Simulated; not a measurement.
## The energy per atom of GaNi3 (Pm-3m)

Aim: the relaxed structure and energy per atom of GaNi3 (Pm-3m), a reference for formation energies.

Main program and level: unnamed code; plane-wave PAW DFT, r2SCAN; relaxation of a reference phase for chemical potentials; PAW set soft_1.

### Step 1. The starting structure

Symmetry: Pm-3m, No. 221, cubic system. The conventional cell has a = 3.537 Å, b = 3.537 Å, c = 3.537 Å, α = 90.00°, β = 90.00°, γ = 90.00°. Nearest to Ga lie 12 Ni at 2.50 Å. Ni has 4 Ga at 2.50 Å and 8 Ni at 2.50 Å nearest. Farther neighbours are not listed.

### Step 2. Reference phase

Cell and atoms are relaxed together, until forces and stress fall under their thresholds.

Input file r2scan/input.yaml:

```yaml
crystal:
  lattice:
    - [3.5365384, 0.0, 0.0]
    - [0.0, 3.5365384, 0.0]
    - [0.0, 0.0, 3.5365384]
  atoms:
    - { symbol: Ga, position: [0.0, 0.0, 0.0] }
    - { symbol: Ni, position: [0.5, 0.0, 0.5], spin: 1.5 }
    - { symbol: Ni, position: [0.0, 0.5, 0.5], spin: 1.5 }
    - { symbol: Ni, position: [0.5, 0.5, 0.0], spin: 1.5 }
magnetization:
  spin_polarized: true
basis:
  ecutwfc: 500
  xc_grid: 2
hamiltonian:
  xc: r2scan
  pseudopotentials: { kind: paw, paw: { folder: soft_1 } }
kpoints:
  mp_grid: { grid: [11, 11, 11] }
scf:
  occupations: { method: fermi_dirac, width: 0.05 }
  max_iter: 150
output:
  forces: true
  stress: true
relax:
  f_tol: 0.01
  max_steps: 60
  cell: {}
checkpoint:
  write: "../r2scan.run"
  compress: false
  write_wavefunctions: false
  write_every: 100000
```

Run with:

```bash
$ dft run input.yaml --threads 4 --pin off --max-ram 6594MiB --backend cpu --events-out ev --progress --plain --runs-dir out
```

Numbers of over 12 decimals in the logs are rounded to 6 here.

What it wrote:

```text
[... repeated set-up lines and file paths are left out, and long positions are rounded to six places ...]
Engine: dft, x86_64-unknown-linux-gnu
Pseudopotentials: kind: paw
Pseudopotential: Ga, paw, valence charge 13, recommended cutoff 500 eV (meta_gga), soft_1/Ga.paw
Pseudopotential: Ni, paw, valence charge 18, recommended cutoff 500 eV (meta_gga), soft_1/Ni.paw
Functional definition: r2SCAN
  parameter k0 = 0.174
  parameter k1 = 0.065
  parameter a1 = 4.9479
  exchange = r2scan_x(k0 = k0, k1 = k1, a1 = a1)
  correlation = r2scan_c
Crystal: 4 atoms, lattice volume = 44.232 Å³
Basis set: ecut = 500 eV, 1141 PW (Γ), exchange–correlation on 54×54×54 points (8 copies of the dense FFT grid, shifted against one another)
Bands: 43, of which v1, the nominal top of the filled ones, is band 34 counted from 1 (33 counted from 0)
Symmetry: 48 space group operations
Space group: Pm-3m (ITA 221), of the structure as read, at distance tolerance 3.5e-5 Å
Magnetic group: BNS 221.92 (UNI 1594), of the structure as read, at distance tolerance 3.5e-5 Å
k-points: 56 of 1331
Non-local potential: Ga, projectors of the file, l = 0: 2, l = 1: 2, l = 2: 3, l = 3: 1
Non-local potential: Ni, projectors of the file, l = 0: 3, l = 1: 2, l = 2: 3, l = 3: 1
PAW form: soft (Blöchl's): semilocal exchange-correlation on the pseudo side does not see the compensation charge
PAW frozen core: Ga, regenerated for the run's functional (the file was generated under x = pbe(κ = 0.804, μ = 0.219515), c = pbe(β = 0.066725))
PAW frozen core: Ni, regenerated for the run's functional (the file was generated under x = pbe(κ = 0.804, μ = 0.219515), c = pbe(β = 0.066725))
PAW one-centre angular grid: Ga, 590 points (default); XC on 160 Gauss nodes
PAW one-centre angular grid: Ni, 590 points (default); XC on 160 Gauss nodes
Initial density: superposition of atomic densities (chi_scale 0.1, normalization cell)
Starting moments: Σ|m| = 4.5 μB on 3 of 4 sites
Initial wavefunctions: pseudopotential atomic-orbital guess
Functional: x = r2scan, c = r2scan; τ floored in thin density (d = 2e-4 eV/Å³)
iter 1 solved again at ethr=1.20e-3 eV; its pass at ethr=3.10e-3 eV (dr2=8.01e-1 eV) is discarded
SCF iter   1: F=—  HF=-21323.056421 eV  |F-HF|=—  |Δ(HF+E_count)|=         —  Δρ=5.51e-2 (↑5.51e-2 ↓3.36e-2)  dr2=7.01e-1  dr2_τ=2.93e-2  dr2_m=5.82e-1  M=2.848 μB ∫|m|=3.391 μB  β_m=0.82  ethr=1.20e-3  ⟨swp⟩=3.2  Hψ=29193  notcnv=0
Mixer restart at iter 1: flushing history
preconditioner: auto → Kerker (q_TF=auto, 2.924 Å⁻¹)  [metal: Δε(μ)=0.008 eV  Ē_g=12.941 eV  σ=0.050 eV  W_gap=0.04  n_scr=18 (ndim 8)  ℏωp=36.6 eV  f_vac=0.000  D(μ)=5.48/eV (n_scr^D=80)]
spin=Collinear: Kerker preconditioning applied to the charge; magnetization (m = ρ↑ − ρ↓) channel mixes plain (no charge-response kernel on spin).
SCF iter   2: F=—  HF=-21323.531956 eV  |F-HF|=—  |Δ(HF+E_count)|=   4.76e-1  Δρ=2.95e-2 (↑1.81e-2 ↓2.95e-2)  dr2=3.52e-1  dr2_τ=3.44e-3  dr2_m=1.32e-1  M=2.425 μB ∫|m|=3.204 μB  β_m=1.00  ethr=1.05e-3  ⟨swp⟩=4.4  Hψ=9205  notcnv=0  defer=19  κ⁻¹=1.0e0(r=1)
SCF iter   3: F=—  HF=-21324.730053 eV  |F-HF|=—  |Δ(HF+E_count)|=    1.20e0  Δρ=2.63e-2 (↑1.22e-2 ↓2.63e-2)  dr2=4.11e-1  dr2_τ=1.43e-3  dr2_m=5.95e-2  M=2.090 μB ∫|m|=3.020 μB  β_m=1.00  ethr=5.26e-4  ⟨swp⟩=2.6  Hψ=6583  notcnv=0  defer=307  κ⁻¹=1.3e-2(r=2)
SCF iter   4: F=—  HF=-21326.385012 eV  |F-HF|=—  |Δ(HF+E_count)|=    1.65e0  Δρ=1.70e-2 (↑8.87e-3 ↓1.70e-2)  dr2=2.99e-1  dr2_τ=8.74e-4  dr2_m=2.19e-2  M=1.607 μB ∫|m|=2.572 μB  β_m=1.00  ethr=5.26e-4  ⟨swp⟩=3.0  Hψ=8035  notcnv=0  defer=307  κ⁻¹=7.1e-3(r=3)
SCF iter   5: F=—  HF=-21327.182419 eV  |F-HF|=—  |Δ(HF+E_count)|=         —  Δρ=1.23e-2 (↑7.73e-3 ↓1.23e-2)  dr2=1.15e-1  dr2_τ=4.09e-4  dr2_m=2.19e-2  M=0.997 μB ∫|m|=1.642 μB  β_m=1.00  ethr=4.46e-4  ⟨swp⟩=3.5  Hψ=10299  notcnv=0  defer=318
Mixer restart at iter 5: flushing history
SCF iter   6: F=—  HF=-21327.192455 eV  |F-HF|=—  |Δ(HF+E_count)|=   1.00e-2  Δρ=7.14e-3 (↑5.62e-3 ↓7.14e-3)  dr2=7.26e-2  dr2_τ=1.78e-4  dr2_m=3.96e-3  M=0.982 μB ∫|m|=1.547 μB  β_m=1.00  ethr=1.71e-4  ⟨swp⟩=2.0  Hψ=5918  notcnv=0  defer=321  κ⁻¹=1.0e0(r=1)
SCF iter   7: F=—  HF=-21327.241462 eV  |F-HF|=—  |Δ(HF+E_count)|=   4.90e-2  Δρ=3.36e-3 (↑3.36e-3 ↓3.06e-3)  dr2=1.52e-2  dr2_τ=4.97e-5  dr2_m=5.23e-5  M=0.955 μB ∫|m|=1.396 μB  β_m=1.00  ethr=1.08e-4  ⟨swp⟩=2.6  Hψ=7483  notcnv=0  defer=321  κ⁻¹=5.7e-2(r=2)
SCF iter   8: F=—  HF=-21327.258674 eV  |F-HF|=—  |Δ(HF+E_count)|=   1.72e-2  Δρ=3.10e-3 (↑2.83e-3 ↓3.10e-3)  dr2=8.61e-3  dr2_τ=6.78e-5  dr2_m=2.04e-5  M=0.948 μB ∫|m|=1.370 μB  β_m=1.00  ethr=2.27e-5  ⟨swp⟩=2.1  Hψ=8770  notcnv=0  defer=321  κ⁻¹=3.7e-3(r=3)
SCF iter   9: F=—  HF=-21327.262676 eV  |F-HF|=—  |Δ(HF+E_count)|=   4.00e-3  Δρ=2.60e-3 (↑9.36e-4 ↓2.60e-3)  dr2=1.19e-3  dr2_τ=1.36e-5  dr2_m=1.14e-3  M=0.950 μB ∫|m|=1.405 μB  β_m=1.00  ethr=1.29e-5  ⟨swp⟩=2.0  Hψ=8670  notcnv=0  defer=321  κ⁻¹=8.7e-4(r=4)
SCF iter  10: F=—  HF=-21327.263368 eV  |F-HF|=—  |Δ(HF+E_count)|=   6.92e-4  Δρ=4.84e-4 (↑4.79e-4 ↓4.84e-4)  dr2=1.83e-4  dr2_τ=1.91e-6  dr2_m=7.23e-7  M=0.947 μB ∫|m|=1.363 μB  β_m=1.00  ethr=1.77e-6  ⟨swp⟩=2.0  Hψ=7106  notcnv=0  defer=319  κ⁻¹=6.1e-4(r=5)
SCF iter  11: F=—  HF=-21327.263516 eV  |F-HF|=—  |Δ(HF+E_count)|=   1.47e-4  Δρ=7.75e-4 (↑4.23e-4 ↓7.75e-4)  dr2=2.59e-4  dr2_τ=1.10e-6  dr2_m=1.67e-5  M=0.947 μB ∫|m|=1.366 μB  β_m=1.00  ethr=2.73e-7  ⟨swp⟩=2.0  Hψ=8679  notcnv=0  defer=319  κ⁻¹=1.6e-4(r=6)
SCF iter  12: F=—  HF=-21327.263633 eV  |F-HF|=—  |Δ(HF+E_count)|=   1.17e-4  Δρ=1.78e-4 (↑1.78e-4 ↓1.08e-4)  dr2=1.62e-5  dr2_τ=1.22e-7  dr2_m=7.79e-7  M=0.945 μB ∫|m|=1.357 μB  β_m=1.00  ethr=2.73e-7  ⟨swp⟩=2.1  Hψ=8293  notcnv=0  defer=319  κ⁻¹=3.2e-5(r=7)
SCF iter  13: F=—  HF=-21327.263621 eV  |F-HF|=—  |Δ(HF+E_count)|=   1.19e-5  Δρ=8.29e-5 (↑8.29e-5 ↓7.49e-5)  dr2=2.24e-6  dr2_τ=7.28e-8  dr2_m=4.94e-7  M=0.945 μB ∫|m|=1.358 μB  β_m=1.00  ethr=2.42e-8  ⟨swp⟩=2.1  Hψ=6011  notcnv=0  defer=319  κ⁻¹=4.5e-6(r=8)
SCF iter  14: F=—  HF=-21327.263669 eV  |F-HF|=—  |Δ(HF+E_count)|=   4.83e-5  Δρ=6.83e-5 (↑5.75e-5 ↓6.83e-5)  dr2=3.64e-6  dr2_τ=9.14e-9  dr2_m=3.07e-8  M=0.946 μB ∫|m|=1.362 μB  β_m=1.00  ethr=3.35e-9  ⟨swp⟩=2.7  Hψ=8958  notcnv=0  defer=319  κ⁻¹=1.8e-6(r=8)
SCF iter  15: F=—  HF=-21327.263672 eV  |F-HF|=—  |Δ(HF+E_count)|=   2.44e-6  Δρ=1.85e-5 (↑1.68e-5 ↓1.85e-5)  dr2=1.83e-7  dr2_τ=4.13e-9  dr2_m=1.86e-8  M=0.947 μB ∫|m|=1.362 μB  β_m=1.00  ethr=3.35e-9  ⟨swp⟩=2.0  Hψ=7652  notcnv=0  defer=319  κ⁻¹=2.6e-6(r=8)
SCF iter  16: F=—  HF=-21327.263672 eV  |F-HF|=—  |Δ(HF+E_count)|=   3.57e-7  Δρ=1.41e-5 (↑1.12e-5 ↓1.41e-5)  dr2=7.09e-8  dr2_τ=1.93e-9  dr2_m=8.00e-9  M=0.947 μB ∫|m|=1.363 μB  β_m=1.00  ethr=2.73e-10  ⟨swp⟩=2.0  Hψ=8569  notcnv=0  defer=319  κ⁻¹=9.6e-7(r=8)
SCF iter  17: F=—  HF=-21327.263673 eV  |F-HF|=—  |Δ(HF+E_count)|=   6.56e-7  Δρ=3.16e-6 (↑3.16e-6 ↓2.78e-6)  dr2=5.01e-9  dr2_τ=1.15e-10  dr2_m=9.02e-10  M=0.947 μB ∫|m|=1.363 μB  β_m=1.00  ethr=1.06e-10  ⟨swp⟩=2.0  Hψ=8574  notcnv=0  defer=319  κ⁻¹=2.0e-6(r=8)
SCF iter  18: F=-21327.263673 eV  HF=-21327.263673 eV  |F-HF|=6.26e-9  |Δ(HF+E_count)|=   7.75e-9  Δρ=4.87e-6 (↑2.34e-6 ↓4.87e-6)  dr2=7.68e-9  dr2_τ=1.09e-10  dr2_m=1.78e-9  M=0.947 μB ∫|m|=1.363 μB  ethr=7.48e-12  ⟨swp⟩=2.1  Hψ=17354  notcnv=0
SCF 1 converged in 18 iterations: F = -21327.263673 eV  dr2 = 7.68e-9
  greatest PAW one-centre occupation: 1.001 electrons in one spin orbital (limit 2), on the Ni atom at site 1 (counted from 0), in its partial waves of l = 1
relax step   1: F+E_penalty+E_count = -21327.26367274 eV  Δ(F+E_penalty+E_count) = +0.000e0 eV  max|allowed force component| = 4.086e-28 eV/Å  Δτ_max = 0.0000 Å  P = +0.658 GPa  Ω = 44.232 Å³  (18 SCF iters, dr2 threshold 1.00e-7 eV, accepted)
[... the SCF cycles and remarks between the steps are left out from here to the last step ...]
relax step   2: F+E_penalty+E_count = -21327.26383364 eV  Δ(F+E_penalty+E_count) = -1.609e-4 eV  max|allowed force component| = 2.284e-29 eV/Å  Δτ_max = 0.0000 Å  P = +0.289 GPa  Ω = 44.310 Å³  energy of the carried Pulay correction = -7.152e-5 eV  (9 SCF iters, dr2 threshold 4.00e-7 eV, accepted)
relax step   3: F+E_penalty+E_count = -21327.26383511 eV  Δ(F+E_penalty+E_count) = -1.469e-6 eV  max|allowed force component| = 4.648e-29 eV/Å  Δτ_max = 0.0000 Å  P = +0.006 GPa  Ω = 44.372 Å³  energy of the carried Pulay correction = -1.278e-4 eV  (9 SCF iters, dr2 threshold 2.09e-7 eV, accepted)
Initial wavefunctions: pseudopotential atomic-orbital guess (no wavefunctions were taken with the density)
iter 1 solved again at ethr=9.47e-10 eV; its pass at ethr=3.10e-3 eV (dr2=6.35e-7 eV) is discarded
SCF iter   1: F=—  HF=-21327.263939 eV  |F-HF|=—  |Δ(HF+E_count)|=         —  Δρ=2.22e-5 (↑1.70e-5 ↓2.22e-5)  dr2=3.50e-7  dr2_τ=1.39e-9  dr2_m=3.22e-9  M=0.948 μB ∫|m|=1.367 μB  β_m=1.00  ethr=9.47e-10  ⟨swp⟩=5.3  Hψ=39071  notcnv=0
SCF iter   2: F=—  HF=-21327.263937 eV  |F-HF|=—  |Δ(HF+E_count)|=   1.71e-6  Δρ=9.60e-6 (↑5.82e-6 ↓9.60e-6)  dr2=6.52e-8  dr2_τ=1.77e-9  dr2_m=1.68e-9  M=0.948 μB ∫|m|=1.367 μB  β_m=1.00  ethr=5.22e-10  ⟨swp⟩=2.0  Hψ=6564  notcnv=0  κ⁻¹=1.0e0(r=1)
SCF iter   3: F=—  HF=-21327.263937 eV  |F-HF|=—  |Δ(HF+E_count)|=   8.72e-9  Δρ=1.81e-6 (↑1.81e-6 ↓1.78e-6)  dr2=1.69e-9  dr2_τ=1.35e-10  dr2_m=3.07e-10  M=0.948 μB ∫|m|=1.367 μB  β_m=1.00  ethr=9.73e-11  ⟨swp⟩=2.1  Hψ=7302  notcnv=0  κ⁻¹=1.0e-3(r=2)
SCF iter   4: F=—  HF=-21327.263937 eV  |F-HF|=—  |Δ(HF+E_count)|=   2.85e-8  Δρ=2.02e-6 (↑2.02e-6 ↓1.38e-6)  dr2=1.35e-9  dr2_τ=4.00e-11  dr2_m=9.60e-11  M=0.948 μB ∫|m|=1.367 μB  β_m=1.00  ethr=2.52e-12  ⟨swp⟩=2.3  Hψ=8760  notcnv=0  κ⁻¹=1.9e-4(r=3)
SCF iter   5: F=—  HF=-21327.263937 eV  |F-HF|=—  |Δ(HF+E_count)|=   2.96e-8  Δρ=1.51e-6 (↑7.90e-7 ↓1.51e-6)  dr2=1.82e-9  dr2_τ=4.72e-12  dr2_m=6.99e-11  M=0.948 μB ∫|m|=1.367 μB  β_m=1.00  ethr=2.01e-12  ⟨swp⟩=2.0  Hψ=8604  notcnv=0  κ⁻¹=3.8e-5(r=4)
SCF iter   6: F=—  HF=-21327.263937 eV  |F-HF|=—  |Δ(HF+E_count)|=   6.88e-9  Δρ=2.57e-6 (↑1.41e-6 ↓2.57e-6)  dr2=4.47e-9  dr2_τ=3.74e-12  dr2_m=1.43e-10  M=0.948 μB ∫|m|=1.367 μB  β_m=1.00  ethr=2.01e-12  ⟨swp⟩=2.0  Hψ=7064  notcnv=0  κ⁻¹=1.0e-5(r=5)
SCF iter   7: F=—  HF=-21327.263937 eV  |F-HF|=—  |Δ(HF+E_count)|=   7.98e-9  Δρ=1.16e-6 (↑5.35e-7 ↓1.16e-6)  dr2=7.38e-10  dr2_τ=1.03e-12  dr2_m=4.16e-11  M=0.948 μB ∫|m|=1.367 μB  β_m=1.00  ethr=2.01e-12  ⟨swp⟩=2.0  Hψ=8625  notcnv=0  κ⁻¹=3.7e-6(r=6)
SCF iter   8: F=—  HF=-21327.263937 eV  |F-HF|=—  |Δ(HF+E_count)|=   2.19e-9  Δρ=1.94e-7 (↑1.20e-7 ↓1.94e-7)  dr2=7.31e-12  dr2_τ=1.94e-13  dr2_m=4.14e-12  M=0.948 μB ∫|m|=1.367 μB  β_m=1.00  ethr=1.10e-12  ⟨swp⟩=2.0  Hψ=8589  notcnv=0  κ⁻¹=8.8e-7(r=7)
SCF iter   9: F=—  HF=-21327.263937 eV  |F-HF|=—  |Δ(HF+E_count)|=  3.27e-10  Δρ=2.62e-7 (↑1.29e-7 ↓2.62e-7)  dr2=3.26e-11  dr2_τ=9.45e-14  dr2_m=1.93e-12  M=0.948 μB ∫|m|=1.367 μB  β_m=1.00  ethr=1.00e-12  ⟨swp⟩=1.6  Hψ=5327  notcnv=0  κ⁻¹=3.5e-7(r=8)
SCF iter  10: F=—  HF=-21327.263937 eV  |F-HF|=—  |Δ(HF+E_count)|=  1.46e-11  Δρ=7.37e-8 (↑3.70e-8 ↓7.37e-8)  dr2=2.51e-12  dr2_τ=1.51e-14  dr2_m=1.49e-13  M=0.948 μB ∫|m|=1.367 μB  β_m=1.00  ethr=1.00e-12  ⟨swp⟩=1.0  Hψ=4816  notcnv=0  κ⁻¹=1.4e-6(r=8)
SCF iter  11: F=-21327.263937 eV  HF=-21327.263937 eV  |F-HF|=3.64e-12  |Δ(HF+E_count)|=  3.64e-12  Δρ=4.53e-8 (↑2.43e-8 ↓4.53e-8)  dr2=1.29e-12  dr2_τ=3.61e-15  dr2_m=5.04e-14  M=0.948 μB ∫|m|=1.367 μB  ethr=1.00e-12  ⟨swp⟩=3.0  Hψ=15799  notcnv=0
SCF 4 converged in 11 iterations: F = -21327.263937 eV  dr2 = 1.29e-12
relax step   4: F+E_penalty+E_count = -21327.26393691 eV  Δ(F+E_penalty+E_count) = -1.018e-4 eV  max|allowed force component| = 1.657e-29 eV/Å  Δτ_max = 0.0000 Å  P = +0.009 GPa  Ω = 44.372 Å³  stress off target by 9.10e-3 GPa  SCF on the basis re-selected at this cell (its energy is not comparable with the rows above)  (11 SCF iters)
basis re-selected at this cell: Δ(F+E_penalty+E_count) = -1.018e-4 eV, ΔP = +0.004 GPa vs the last step (what re-selecting the basis moved, of the pressure what is left beyond the Pulay correction that the steps carried, after the strain that the cell walked [...]
SCF converged after 11 iterations
Stability not checked: this state was not tested for a lower state beside it, because the mixer in use, unlike msr1, does not test its closes by its own steps (another_mixer; see scf.mixing.algorithm and scf.lower_state_search)
Magnetization: 0.9484 μB (33.9742 up, 33.0258 down)
Absolute magnetization: 1.3665 μB (∫|ρ↑−ρ↓|, with the PAW one-centre terms)
Spin contamination: 0.0462 ħ² per cell (⟨S²⟩ above its minimum at these occupations)
Per-site moments (μB) at R_I (Å): [(-0.027534, 1.032634), (0.372888, 1.032634), (0.372888, 1.032634), [... 1 left out ...]
Free energy (F): -21327.263937 eV
Harris-Foulkes:  -21327.263937 eV  (|F-HF|=3.64e-12)
Internal energy: -21327.245258 eV  (E = F + TS)
E sigma→0 (E₀):  -21327.254597 eV
Entropy (-TS):   -0.018679 eV (-4.670 meV/atom)
Fermi energy:    17.397636 eV
--- Per-component energies (eV) ---
  E_band       = -895.060583
  E_kinetic    = 1135.855221
  E_local      = -9376.752919  (includes V_loc(G=0)·N_el)
  E_nonlocal   = -431.199552
  E_hartree    = 5301.402771
  E_xc         = -386.012662
  E_vxc        = -542.684321  (∫ρ·V_xc dr)
  E_paw        = -7018.952301  (= ΣΔE_a)
  E_vpaw       = -2319.031307  (= ΣTr[D̂ρ^β])
  E_aug_tail   = 0.001504  (compensation charges beyond the density's cutoff)
  E_vtau       = 35.945405  (kinetic-family band-sum trace: ∫τ·v_τ [+ j·A + Jᵃ·Aᵃ] dr)
  E_ewald      = -10550.034052
  E_core_change = -1.553268  (= ΣΔE_core)
  E_smearing   = -0.018679  (= −TS)
  E_closure    = -0.000000  (closes the sum)
  Σ components = -21327.263937   (vs F -21327.263937, Δ=0.00e0)
--- Forces (eV/Å), atoms counted from 1 ---
  atom   1  Ga     0.00000000    -0.00000000    -0.00000000
  atom   2  Ni     0.00000000    -0.00000000     0.00000000
  atom   3  Ni    -0.00000000     0.00000000    -0.00000000
  atom   4  Ni     0.00000000     0.00000000    -0.00000000
  max |Σ_I F_I| component: 6.00e-29 eV/Å
--- Stress (GPa, compression-positive) ---
        0.009095      -0.000000       0.000000
       -0.000000       0.009095       0.000000
        0.000000       0.000000       0.009095
  P = ⅓ Tr σ = 0.0091 GPa (0.091 kbar)
--- Relaxed structure (3 steps of the walk, 3 accepted, 1 SCFs on fresh bases) ---
  F+E_penalty+E_count = -21327.26393691 eV   max|allowed force component| = 1.657e-29 eV/Å   (the final SCF, on the basis selected at the relaxed cell)
  cell:  # Å, volume = 44.3724 Å³
    - [3.540280, 0, 0]
    - [0, 3.540280, 0.0]
    - [0, 0.0, 3.540280]
  atoms:
    - { symbol: Ga, position: [0, 0, 0] }
    - { symbol: Ni, position: [0.5, 0, 0.5] }
    - { symbol: Ni, position: [0, 0.5, 0.5] }
    - { symbol: Ni, position: [0.5, 0.5, 0] }
```

Run time: 23 s. Hardware: 4 threads of Intel Xeon Gold 6455B (Sapphire Rapids), shared host; peak memory 0.6 GiB.

Step by step:

```csv
step,energy less that of the first step (eV),largest force component (eV/Å),pressure (GPa),volume (Å³)
1,0.0000,0.0000,0.66,44.23
2,-0.0002,0.0000,0.29,44.31
3,-0.0002,0.0000,0.01,44.37
4*,-0.0003,0.0000,0.01,44.37
```

Relaxation steps marked * repeat the geometry before them on a plane-wave basis chosen anew for their cell, so energy and pressure can jump there.

The run keeps the 48 symmetry operations that it works with, so distortions that break them were not tested.

```csv
"conventional cell, symmetrised",before,after,change
a (Å),3.537,3.540,+0.1 %
b (Å),3.537,3.540,+0.1 %
c (Å),3.537,3.540,+0.1 %
volume (Å³/atom),11.06,11.09,+0.3 %
```

Final coordinates:

```xyz
4
Lattice="3.5403 0.0000 0.0000 0.0000 3.5403 0.0000 0.0000 0.0000 3.5403" Properties=species:S:1:pos:R:3 pbc="T T T"
Ga    0.0000    0.0000    0.0000
Ni    1.7701    0.0000    1.7701
Ni    0.0000    1.7701    1.7701
Ni    1.7701    1.7701    0.0000
```

Numbers from this step:

```
total moment                          : 0.9484 μB
integral of the absolute spin density : 1.367 μB
site moments                          : -0.02753, 0.3729, 0.3729, 0.3729 μB
spin contamination                    : 0.04621
energy per atom on the program's zero : -5331.8136 eV
```

Site moment by atom:

```csv
atom,site moment (μB)
Ga1,-0.028
Ni2,0.373
Ni3,0.373
Ni4,0.373
```

The cell grew by 0.3 % in volume.

### Step 3. Summary of results

| Item | Value |
| --- | --- |
| formation energy from Ga (alpha-Ga (Cmce)) and Ni (fcc) | -0.277 eV/atom |
| volume per atom, start and end | 11.06 and 11.09 Å³ |
| cell vectors at the end, lengths | 3.540, 3.540, 3.540 Å |
| total moment per atom | 0.24 μB |

What this shows: The energy per atom is on the program's own zero and has a meaning only in differences between runs alike. One magnetic start was tried, so a lower magnetic order may exist. More than half of the starting moments were lost; a state of higher spin may be the true one.

[Logs are printed without paths, hosts, clocks, repeated set-up lines and the standing remarks that a program may print on its own settings, such as how far it seeks lower states.]

[Elemental Th, Pa, Ac and Ra were run at their measured lattice, without relaxation.]

[Hosts, paths, dates, database ids (printed as entryN), source tags and the programs' standing remarks are cut or masked in the printed files.]
